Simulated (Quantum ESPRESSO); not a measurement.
# The valence band of TiS2 as photoemission sees it, part 2 of 2

Aim: the valence spectrum of TiS2 from He I to hard X-rays, and which orbitals make each feature.

Quantum ESPRESSO 7.5; DFT, PBE, plane waves, ultrasoft GBRV pseudopotentials, scalar-relativistic (the session's first sound run).

So far. Step 5 (The base run: bands): On this path the gap is indirect, 0.01 eV, with the valence top at Γ and the conduction bottom at L. The least direct gap is 0.43 eV. Step 6 (With a Hubbard U: self-consistent run): At this level the gap is 0.65 eV on the k-mesh of the self-consistent run, which can miss the band edges.

### Step 9. With a Hubbard U: bands (continued)

Electronic bands along the path, in eV, zero at the valence-band maximum; v1 is the highest filled band, c1 the lowest empty one:

```tsv
point	v4	v3	v2	v1	c1	c2	c3	c4
Γ	-0.05	-0.05	0.00	0.00	1.03	1.03	1.03	1.03
halfway	-1.15	-1.09	-0.89	-0.73	1.00	1.04	1.05	1.99
M	-1.64	-1.59	-1.48	-1.46	0.69	0.70	0.79	1.98
halfway	-2.33	-2.21	-1.88	-1.84	1.30	1.31	1.44	1.98
K	-2.35	-2.35	-2.33	-2.33	1.78	1.80	1.80	2.11
halfway	-1.95	-1.11	-1.08	-0.83	1.41	1.49	1.49	1.78
Γ	-0.05	-0.05	0.00	0.00	1.03	1.03	1.03	1.03
halfway	-0.04	-0.04	-0.01	-0.01	1.03	1.03	1.03	1.03
A	-0.02	-0.02	-0.02	-0.02	1.03	1.03	1.03	1.03
halfway	-1.13	-1.10	-1.01	-0.64	1.00	1.02	1.06	2.00
L	-1.56	-1.53	-1.48	-1.43	0.65	0.76	0.76	1.98
halfway	-2.29	-2.10	-2.06	-1.76	1.26	1.39	1.39	2.00
H	-2.44	-2.44	-2.28	-2.28	1.78	1.79	1.80	2.10
halfway	-1.95	-1.21	-0.92	-0.91	1.43	1.44	1.52	1.72
A	-0.02	-0.02	-0.02	-0.02	1.03	1.03	1.03	1.03
jump to L	-1.56	-1.53	-1.48	-1.43	0.65	0.76	0.76	1.98
halfway	-1.58	-1.53	-1.51	-1.44	0.66	0.73	0.78	1.98
M	-1.64	-1.59	-1.48	-1.46	0.69	0.70	0.79	1.98
jump to H	-2.44	-2.44	-2.28	-2.28	1.78	1.79	1.80	2.10
halfway	-2.39	-2.39	-2.30	-2.30	1.78	1.79	1.80	2.10
K	-2.35	-2.35	-2.33	-2.33	1.78	1.80	1.80	2.11
```

At this level the gap is 0.65 eV on the path.

The path shows an indirect gap of 0.65 eV (valence top at Γ, conduction bottom at L). The least direct gap is 1.03 eV.

### Step 10. Other settings: self-consistent run

Against step 2, at the same geometry, the cutoff, the density grid and the smearing width change.

This step: DFT, PBE, plane waves, ultrasoft GBRV pseudopotentials, scalar-relativistic; changed: ecutwfc = 30, degauss = 0.00735 (Quantum ESPRESSO 7.5).

Other settings are tried.

scf.in

```
&control
  calculation = 'scf'
  prefix = 'pes'
  outdir = './tmp'
  pseudo_dir = './pp'
  tprnfor = .true.
  tstress = .true.
/
&system
  ibrav = 0
  nat = 9
  ntyp = 2
  ecutwfc = 30.0
  ecutrho = 150.0
  occupations = 'smearing'
  nbnd = 58
  smearing = 'fd'
  degauss = 0.00735
/
&electrons
  conv_thr = 5.4e-08
  mixing_beta = 0.5
  electron_maxstep = 120
/
ATOMIC_SPECIES
Ti 47.8670 ti_pbe_v1.4.uspp.F.UPF
S 32.0600 s_pbe_v1.4.uspp.F.UPF
CELL_PARAMETERS angstrom
 3.425741693 0.000000000 0.000000000
 -1.712870846 2.966779333 0.000000000
 0.000000000 0.000000000 18.051764491
ATOMIC_POSITIONS crystal
Ti 0.333333333 0.666666667 0.163140890
Ti 0.333333333 0.666666667 0.837081630
Ti 0.333333333 0.666666667 0.499787610
S 0.000000000 0.000000000 0.422094390
S 0.000000000 0.000000000 0.085594680
S 0.000000000 0.000000000 0.759283810
S 0.666666667 0.333333333 0.240879460
S 0.666666667 0.333333333 0.914682480
S 0.666666667 0.333333333 0.577455040
K_POINTS automatic
12 12 2 0 0 0
```

The run is started by

```bash
$ OMP_NUM_THREADS=1 mpirun -n 4 pw.x -nk 4 -in scf.in > scf.out
```

It took 84 s on 4 MPI ranks of Arm Neoverse V1, shared host; 5.6 min of CPU time.

Residual by cycle:

cycle, log10 residual and a bar from the least value:
```
        1        0.9 ##############################
        2       -0.2 ##########################
        4       -0.4 #########################
        5        0.3 ############################
        6       -1.3 #####################
        8       -2.0 ###################
        9       -2.8 ################
       11       -4.3 ##########
       12       -4.3 ##########
       13       -5.7 #####
       15       -6.1 ###
       16       -6.9
```

The run finished with changed settings (ecutwfc = 30 and degauss = 0.00735); it serves as a test.

### Step 11. Other settings: levels for the DOS

nscf.in

```
&control
  calculation = 'nscf'
  prefix = 'pes'
  outdir = './tmp'
  pseudo_dir = './pp'
  verbosity = 'high'
/
&system
  ibrav = 0
  nat = 9
  ntyp = 2
  ecutwfc = 30.0
  ecutrho = 150.0
  occupations = 'smearing'
  nbnd = 58
  smearing = 'fd'
  degauss = 0.00735
/
&electrons
  conv_thr = 5.4e-08
  mixing_beta = 0.5
  electron_maxstep = 120
  diago_full_acc = .true.
/
ATOMIC_SPECIES
Ti 47.8670 ti_pbe_v1.4.uspp.F.UPF
S 32.0600 s_pbe_v1.4.uspp.F.UPF
CELL_PARAMETERS angstrom
 3.425741693 0.000000000 0.000000000
 -1.712870846 2.966779333 0.000000000
 0.000000000 0.000000000 18.051764491
ATOMIC_POSITIONS crystal
Ti 0.333333333 0.666666667 0.163140890
Ti 0.333333333 0.666666667 0.837081630
Ti 0.333333333 0.666666667 0.499787610
S 0.000000000 0.000000000 0.422094390
S 0.000000000 0.000000000 0.085594680
S 0.000000000 0.000000000 0.759283810
S 0.666666667 0.333333333 0.240879460
S 0.666666667 0.333333333 0.914682480
S 0.666666667 0.333333333 0.577455040
K_POINTS automatic
18 18 4 0 0 0
```

The run is started by

```bash
$ OMP_NUM_THREADS=1 mpirun -n 4 pw.x -nk 4 -in nscf.in > nscf.out
```

The job ended after 3 min (4 MPI ranks).

The run finished with changed settings (ecutwfc = 30 and degauss = 0.00735); it serves as a test.

### Step 12. Projected DOS and spectra

projwfc.in

```
&projwfc
  prefix = 'pes'
  outdir = './tmp'
  filpdos = 'pes'
  ngauss = 0
  degauss = 0.00735
  DeltaE = 0.05
  Emin = -21.11
  Emax = 18.89
/
```

The run is started by

```bash
$ OMP_NUM_THREADS=1 mpirun -n 4 projwfc.x -nk 4 -in projwfc.in > projwfc.out
```

Wall time 4.8 s (4 MPI ranks).

The run finished with changed settings (ecutwfc = 30 and degauss = 0.00735); it serves as a test.

The two runs compared:

```tsv
quantity	this run	sound run	difference
DOS at the Fermi level (states/eV/cell)	0.3298	0.4921	-0.162
```

### Step 13. Outcome

```json
{
 "least gap on the mesh and the path": "under 0.05 eV or none",
 "strongest listed peak within 13 eV of the zero, at 1486.7 eV": "12.0 eV binding, mostly S 3s",
 "strongest listed peak within 13 eV of the zero, at 21.2 eV": "2.7 eV binding, mostly S 3p",
 "Ti 3d centre of the filled part": "-3.37 eV (2.3 states an atom)",
 "PBE": "no clear gap, highest Al Kα peak within 13 eV at 12.0 eV (S 3s)",
 "+U": "gap 0.65 eV, highest Al Kα peak within 13 eV at 12.1 eV (S 3s)"
}
```

In words: TiS2 is without a gap at the base level, and its valence spectrum changes with photon energy as the shells' cross sections do. At 21.2 eV the valence spectrum has its highest listed peaks within 10.5 eV at 2.7 eV (S 3p) and 4.0 eV (S 3p). At 1486.7 eV the valence spectrum has its highest listed peaks within 13 eV at 2.7 eV (S 3p) and 12.0 eV (S 3s). The shell named is the one with most of the intensity, cross sections included, not always the one with most states there. In the main run, from 1486.7 eV towards hard X-rays the S 3s share grows by 24 points, as its cross section falls more slowly with photon energy than those of the shells it gains on. At 21.2 eV the area is led by S 3p (81 %), at 8047.8 eV by S 3s (90 %), a shell that the model's window at 21.2 eV leaves out. Kohn–Sham levels aren't quasiparticle energies, so peak positions are approximate. Each run has its own recipe for the spectra (widths, photon energies, in some runs the light), so peak heights and places can differ between runs for that reason too. The run has no spin polarisation and ends without a clear gap; a semilocal functional can close a small gap by letting bands overlap. The structure comes from a computed Materials Project entry, not from a measurement.

[Logs are printed without paths, hosts, clocks, repeated set-up lines and the standing remarks that a program may print on its own settings, such as how far it seeks lower states.]

[Hosts, paths, dates, database ids (printed as entryN), source tags and the programs' standing remarks are cut or masked in the printed files.]

[Maps of the electrostatic potential energy from the unnamed code leave out the sawtooth potential of an applied field or a dipole correction, so their vacuum need not be flat; work functions include it.]

[Peak lists hold at most the 14 tallest peaks of each spectrum; further lines can be left out.]
